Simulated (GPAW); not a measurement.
# Magnetic state of Sr2CoCu2S2O2 from several starts

Wanted: the moments of Sr2CoCu2S2O2 and the energy of each order that was tried.

Calculated with GPAW 26.7.0; PBE with U = 3.5 eV on Co d and U = 6 eV on Cu d; plane waves with GPAW's PAW setups, scalar-relativistic.

**1. The starting structure**

The structure is tetragonal, space group I4/mmm (No. 139). The conventional cell has a = 3.991 Å, b = 3.991 Å, c = 17.716 Å, α = 90.00°, β = 90.00°, γ = 90.00°. Nearest to Sr lie 4 O at 2.58 Å and 4 S at 3.15 Å. Nearest to Co lie 4 O at 2.00 Å and 2 S at 3.03 Å. Nearest to Cu lie 4 S at 2.44 Å. Nearest to S lie 4 Cu at 2.44 Å and 1 Co at 3.03 Å and 4 Sr at 3.15 Å. Nearest to O lie 2 Co at 2.00 Å and 4 Sr at 2.58 Å. Farther neighbours and most contacts between anions are not listed.

**2. Order 1, typed as ferro +++**

Parallel moments need no larger cell; this start tests for a ferromagnetic state only. A Hubbard U of customary size acts on the open shell; it was not fitted to this crystal.

order1.py

```python
import json
import numpy as np
from ase import Atoms
from ase.parallel import paropen, parprint
from gpaw import GPAW

atoms = Atoms(['Sr', 'Sr', 'Co', 'Cu', 'Cu', 'S', 'S', 'O', 'O'],
    cell=[[-1.995645, 1.995645, 8.857775],
         [1.995645, -1.995645, 8.857775],
         [1.995645, 1.995645, -8.857775]],
    scaled_positions=[[0.592329, 0.592329, 0.0],
         [0.407671, 0.407671, 0.0],
         [0.0, 0.0, 0.0],
         [0.25, 0.75, 0.5],
         [0.75, 0.25, 0.5],
         [0.171187, 0.171187, 0.0],
         [0.828813, 0.828813, 0.0],
         [0.0, 0.5, 0.5],
         [0.5, 0.0, 0.5]],
    pbc=True,
    magmoms=[0.0, 0.0, 3.0, 1.0, 1.0, 0.0, 0.0, 0.0, 0.0])
atoms.calc = GPAW(mode={'name': 'pw', 'ecut': 700},
    xc='PBE',
    kpts={'size': (8, 8, 8), 'gamma': True},
    occupations={'name': 'fermi-dirac', 'width': 0.05},
    convergence={'density': 1e-05, 'energy': 1e-05},
    maxiter=200,
    setups={'Co': ':d,3.5', 'Cu': ':d,6.0'},
    symmetry={'tolerance': 1e-4},
    txt='order1.txt')
e = atoms.get_potential_energy(force_consistent=True)
res = {'free_energy': e, 'energy_sigma0': atoms.get_potential_energy(), 'fermi_energy': atoms.calc.get_fermi_level()}
res['moments'] = atoms.get_magnetic_moments().tolist()
res['total'] = atoms.get_magnetic_moment()
parprint('site moments (muB):', np.round(res['moments'], 3))
parprint(f"total moment: {res['total']:.3f} muB")
parprint(f'free energy: {e:.6f} eV')
atoms.calc.write('order1.gpw')
with paropen('results.json', 'w') as f:
    json.dump(res, f)
```

The run is started by

```bash
$ OMP_NUM_THREADS=1 mpirun -n 4 gpaw python order1.py > order1.log
```

The next run changes these lines of the input before it:

```diff
@@ -20,3 +20,3 @@
     pbc=True,
-    magmoms=[0.0, 0.0, 3.0, 1.0, 1.0, 0.0, 0.0, 0.0, 0.0])
+    magmoms=[0.0, 0.0, 3.0, -1.0, -1.0, 0.0, 0.0, 0.0, 0.0])
 atoms.calc = GPAW(mode={'name': 'pw', 'ecut': 700},
@@ -29,3 +29,3 @@
     symmetry={'tolerance': 1e-4},
-    txt='order1.txt')
+    txt='order2.txt')
 e = atoms.get_potential_energy(force_consistent=True)
@@ -37,3 +37,3 @@
 parprint(f'free energy: {e:.6f} eV')
-atoms.calc.write('order1.gpw')
+atoms.calc.write('order2.gpw')
 with paropen('results.json', 'w') as f:
```

The next run changes these lines of the input before it:

```diff
@@ -19,4 +19,3 @@
          [0.5, 0.0, 0.5]],
-    pbc=True,
-    magmoms=[0.0, 0.0, 3.0, -1.0, -1.0, 0.0, 0.0, 0.0, 0.0])
+    pbc=True)
 atoms.calc = GPAW(mode={'name': 'pw', 'ecut': 700},
@@ -29,11 +28,7 @@
     symmetry={'tolerance': 1e-4},
-    txt='order2.txt')
+    txt='nospin.txt')
 e = atoms.get_potential_energy(force_consistent=True)
 res = {'free_energy': e, 'energy_sigma0': atoms.get_potential_energy(), 'fermi_energy': atoms.calc.get_fermi_level()}
-res['moments'] = atoms.get_magnetic_moments().tolist()
-res['total'] = atoms.get_magnetic_moment()
-parprint('site moments (muB):', np.round(res['moments'], 3))
-parprint(f"total moment: {res['total']:.3f} muB")
 parprint(f'free energy: {e:.6f} eV')
-atoms.calc.write('order2.gpw')
+atoms.calc.write('nospin.gpw')
 with paropen('results.json', 'w') as f:
```

Before running: what should come out for the largest site moment?

The site moments add up to 2.79 μB, near the cell's 3.00 μB; the rest lies between the atoms. Symmetry leaves 5 kinds of site among the 9 atoms, and equivalent atoms carry values of equal size. The lowest state found is ferromagnetic, reached from the start ferro +++, with moments up to 2.60 μB.

- lowest state found: ferromagnetic (started as ferro +++)
- largest site moment: 2.60 μB
- next state: non-magnetic, 512 meV a seeded atom higher
- run without spin seeds, over the lowest: 512 meV a seeded atom

All starts that keep moments end in one and the same state, so no two orders were compared. The divisor counts seeded atoms that end without a moment (2 of 3 in the lowest run); counted by the atoms that keep one, the energies are 3 times larger. Under a U a spinless open shell is left with part-filled orbitals, which the U penalises, so its energy is no clean measure of what the moments gain. Only 3 starts are shown; other collinear patterns, canted and longer-period orders are not. Under a U a part-filled d shell can order its orbitals; no such lower state was searched for, and the cell's symmetry can forbid it.

Wall times in the study that this comes from, which may hold more runs than are used here (GPAW, whole script, PBE+U, Sr2CoCu2S2O2, 9 atoms, k-mesh 8×8×8, cutoff 700 eV): 3 runs, 7.6 to 17 min each, on 4 MPI ranks of Arm Neoverse V1, shared host.

[Logs and program files are shortened in this print: banners, set-up blocks, solver, clock and traceback lines can be left out without a mark of their own.]

[Logs are printed without paths, hosts, clocks, repeated set-up lines and the standing remarks that a program may print on its own settings, such as how far it seeks lower states.]

[Hosts, paths, dates, database ids (printed as entryN), source tags and the programs' standing remarks are cut or masked in the printed files.]

[Where a cell is said to come from a database of computed structures, the database is the Materials Project.]
